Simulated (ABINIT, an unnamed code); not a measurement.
# Excitons of BeSe (F-43m): kernels and approximations, part 2 of 2

Aim: follow the lowest exciton of BeSe (F-43m) as the mesh is refined.

ABINIT 10.8.3.22 (patched build) and the unnamed code; PBE and many-body steps on it, plane waves. Known limits of the many-body steps: not at the basis limit; exchange with frozen shells missing; no spin-orbit coupling; coarse k mesh; bindings not settled in the k mesh.

So far. Step 13 (Empty states on the mesh, 8×8×8 mesh, 24 bands): On this mesh the gap is 2.585 eV.

The database entry behind the starting cell differs from later determinations by our own check (about 1.3 % short), so it need not match the best structure at ambient conditions.

## (14) Denser, shifted k mesh (8×8×8)

This step: Bethe-Salpeter equation on PBE with a scissors shift, plane waves, norm-conserving pseudopotentials.

Contents of run.abi:

```
acell 3*1.0 Angstrom
rprim 
  -0.000000000000 2.535000000000 2.535000000000
  2.535000000000 0.000000000000 2.535000000000
  2.535000000000 2.535000000000 -0.000000000000
ntypat 2
znucl 4 34
natom 2
typat 1 2
xred 
  0.000000000000 0.000000000000 0.000000000000
  0.250000000000 0.250000000000 0.250000000000
pp_dirpath "pseudos"
pseudos "Be.upf, Se.upf"
ecut 39
ngkpt 8 8 8
nshiftk 1
shiftk 0.11 0.21 0.31
kptopt 3
chksymbreak 0
istwfk *1
occopt 1
irdwfk 1
optdriver 99
bs_calctype 1
mbpt_sciss 1.668 eV
bs_loband 8
nband 14
bs_exchange_term 1
bs_coulomb_term 21
bs_coupling 0
bs_algorithm 2
bs_freq_mesh 0 12 0.1 eV
zcut 0.15 eV
ecuteps 3
ecutwfn 19.5
inclvkb 2
mdf_epsinf 6.08
irdden 1
bs_haydock_niter 300
bs_haydock_tol -0.02 0
indata_prefix "in"
outdata_prefix "out"
tmpdata_prefix "tmp"
```

Started as:

```
$ abinit run.abi > log
```

This step gave:

```
direct gap of the transition levels : 6.408 eV
transitions in the window           : 6144
Coulomb term of one mesh cell       : 0.2631 eV
```

Mean over the three Cartesian directions of q; broadening 0.15 eV; transition window only. Limits: finite bands, cutoff and mesh; exchange with frozen shells missing; no spin-orbit coupling; exciton not shown settled in the k mesh. The ε₂ by photon energy; read off at these points:

```
photon energy (eV)     BSE  no electron-hole interaction  Kohn-Sham, no shift
              0.00       0                             0                    0
              0.50   0.013                       0.00933               0.0189
              1.00  0.0268                        0.0191               0.0393
              1.50  0.0423                        0.0298               0.0631
              2.00  0.0607                        0.0421               0.0930
              2.50  0.0838                        0.0569                0.134
              3.00   0.114                        0.0754                0.194
              3.50   0.158                        0.0998                0.295
              4.00   0.224                         0.134                0.496
              4.50   0.334                         0.184                 1.12
              5.00   0.551                         0.266                 4.88
              5.50    1.11                         0.419                 12.2
              6.00    4.28                         0.807                 17.9
              6.30    12.4                          1.61                 22.8
              6.50    17.8                          3.08                 16.3
              6.80    25.0                          6.52                 11.3
              7.00    21.9                          9.10                 12.6
              7.50    18.9                          15.8                 11.2
              8.00    7.68                          22.5                 9.88
              8.50    10.1                          11.3                 6.87
              9.00    6.82                          12.2                 4.25
              9.50    6.02                          10.1                 2.67
             10.00    4.15                          8.00                 2.26
             10.50    2.74                          5.07                 2.52
             11.00    2.03                          3.12                 1.91
             11.50    1.97                          2.34                 1.42
```

## (15) Screening cutoff above the file's

run.abi: that of step 14 with these lines changed.

```diff
@@ -15,6 +15,6 @@
 ecut 39
-ngkpt 8 8 8
+ngkpt 4 4 4
 nshiftk 1
-shiftk 0.11 0.21 0.31
-kptopt 3
+shiftk 0 0 0
+kptopt 1
 chksymbreak 0
@@ -27,16 +27,13 @@
 bs_loband 8
-nband 14
+nband 12
 bs_exchange_term 1
-bs_coulomb_term 21
+bs_coulomb_term 11
 bs_coupling 0
-bs_algorithm 2
-bs_freq_mesh 0 12 0.1 eV
+bs_algorithm 1
+bs_freq_mesh 0 9 0.05 eV
 zcut 0.15 eV
-ecuteps 3
+ecuteps 10.8
 ecutwfn 19.5
 inclvkb 2
-mdf_epsinf 6.08
-irdden 1
-bs_haydock_niter 300
-bs_haydock_tol -0.02 0
+irdscr 1
 indata_prefix "in"
```

Started as:

```
$ abinit run.abi > log
```

The run ended normally, though the input holds a fault or crude settings.

The fault put into this input: screening cutoff above the file's.

## (16) The runs together

```
                                   run   mesh  transitions  broadening (eV)  direct gap (eV)  lowest state (eV)  binding (eV)  mesh cell's term (eV)  tallest peak (eV)  height
                              excitons  4×4×4          768             0.15            6.366              5.881         0.484                  0.465               6.40    36.2
            triplet (no exchange term)  4×4×4          768             0.15            6.366              5.824         0.542                  0.465                  -       -
                   beyond Tamm-Dancoff  4×4×4          768             0.15            6.366              5.880         0.486                  0.465               6.40    35.1
RPA with local fields (no direct term)  4×4×4          768             0.15            6.366                  -             -                      -               8.00    30.1
                       model screening  4×4×4          768             0.15            6.366                  -             -                  0.526               6.40    38.5
        denser, shifted k mesh (6×6×6)  6×6×6         2592             0.15            6.432                  -             -                  0.351               6.70    25.1
        denser, shifted k mesh (8×8×8)  8×8×8         6144             0.15            6.408                  -             -                  0.263               6.80    25.0
```

## (17) What came out

* excitons: lowest state 5.881 eV (not settled in the k mesh)
* triplet (no exchange term): lowest state 5.824 eV (not settled in the k mesh)
* beyond Tamm-Dancoff: lowest state 5.880 eV (not settled in the k mesh)
* RPA with local fields (no direct term): tallest peak 8.0 eV
* model screening: tallest peak 6.4 eV
* denser, shifted k mesh (6×6×6): tallest peak 6.7 eV
* denser, shifted k mesh (8×8×8): tallest peak 6.8 eV

**Reading.** On the 4×4×4 mesh the lowest exciton lies at 5.881 eV, 0.484 eV below the direct gap; one cell of the mesh carries a screened Coulomb term of 0.46 eV, so this binding is not shown settled. Triplet (no exchange term), against «excitons (4×4×4)»: the lowest state moves by −0.057 eV (keys changed: bs_exchange_term and bs_freq_mesh). Triplets are dark. Beyond Tamm-Dancoff, against «excitons (4×4×4)»: the lowest state stays within 0.01 eV (keys changed: bs_coupling and bs_freq_mesh). RPA with local fields (no direct term), against «excitons (4×4×4)»: the tallest peak goes from 6.40 eV to 8.00 eV (keys changed: bs_coulomb_term, bs_algorithm, bs_haydock_niter and bs_haydock_tol). Model screening, against «excitons (4×4×4)»: the tallest peak stays (keys changed: bs_coulomb_term, bs_algorithm, irdscr, mdf_epsinf, irdden, bs_haydock_niter and bs_haydock_tol). Denser, shifted k mesh (6×6×6), against «model screening (4×4×4)»: the tallest peak goes from 6.40 eV to 6.70 eV (keys changed: ngkpt, shiftk, kptopt and ecuteps). Denser, shifted k mesh (8×8×8), against «denser, shifted k mesh (6×6×6)»: the tallest peak goes from 6.70 eV to 6.80 eV (keys changed: ngkpt). For «beyond Tamm-Dancoff» the program prints the energy to 0.01 eV alone, so further digits and smaller shifts mean nothing. A rigid shift treats all transitions alike. In the G0W0 table the openings from the upper filled bands to the empty bands at the same k run from +1.72 to +2.20 eV (median +2.20), where the shift is +1.67 eV, so peaks stand off by such differences. Lines within a few meV of each other can be one level split by numerical noise, or distinct levels. Screening is static and electronic alone, and only transitions inside the band window count. The 4×4×4 mesh is coarse for this cell, which bears on the long-range parts of exchange and screening. The norm-conserving file of at least one element keeps a d shell over frozen s and p shells of the same row. Exchange with those shells is missing from the self-energy, an error of 0.3 to 0.9 eV in cases checked, whose sign depends on which edge lies on those atoms. The many-body steps are scalar-relativistic: spin-orbit coupling is not in them.

[Paths, hosts, dates, memory and timing lines, banners, echoed tables and standing remarks are left out of the program output.]

[Logs are printed without paths, hosts, clocks, repeated set-up lines and the standing remarks that a program may print on its own settings, such as how far it seeks lower states.]

[Runs of the session that timed out or met a known fault of the program may be left out.]

[Hosts, paths, dates, database ids (printed as entryN), source tags and the programs' standing remarks are cut or masked in the printed files.]

[G0W0 gaps are taken among the corrected bands and points alone; a level outside them can change the order at an edge.]

[Where the unnamed code stands beside ABINIT at settings called matched, ABINIT's density can come from a denser mesh and the files from another edition; pairs whose starting gaps differed by over 0.03 eV were left out, so agreement reads better than it is.]
